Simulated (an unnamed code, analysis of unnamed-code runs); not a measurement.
Records of electronic-structure calculations.

**Migration in BaLiF3 (Pm-3m): H turning about F, charge +1**

The cell holds 81 atoms: 16 Ba, 16 Li, 48 F and 1 H. Cell: a = 11.197 Å, b = 11.197 Å, c = 11.197 Å, α = 60.0°, β = 60.0°, γ = 60.0°. It derives from BaLiF3 (space group Pm-3m). Nearest the centre at fractional (0.413, 0.293, 0.793): F55 at 0.66 Å, H81 at 0.81 Å, Li14 at 1.70 Å, F40 at 1.86 Å, F8 at 2.10 Å, Ba12 at 2.63 Å, F77 at 2.67 Å, F49 at 2.72 Å. The cell carries charge +1.

- method: plane-wave PAW DFT, PBEsol; relaxation of all atoms of a defect supercell at fixed charge in a uniform background (and 1 further level or step)
- program: unnamed code
- settings of one run: cutoff 420 eV, 1×1×1 k-mesh, hop length ideal 0.972641 Å, PAW set soft 2
- cost: 3 runs, 21 s in all on 1 × NVIDIA GB200 with 32 threads of Arm Neoverse V2, shared host (the runs of this entry)
- notes: The cell carries charge +1 in a uniform background. One k-point samples the zone, so gaps and level spacings can miss the band edges. Limits: one k-point off the zone centre stands for the whole zone; spin–orbit coupling, which can matter with heavy atoms, is left out.
- barrier forward: 0.44 eV
- barrier backward: 0.44 eV
- end less start: 0.00 eV
- hop length: 1.45 Å
- band iterations, as the log counts them: 8

The top of the band lies 0.44 eV above the start and 0.44 eV above the end, which are alike in energy and neighbours. For hydrogen, zero-point energy and tunnelling change the rate much, so no rate follows from this barrier alone.

[Hosts, paths, dates, database ids (printed as entryN), source tags and the programs' standing remarks are cut or masked in the printed files.]
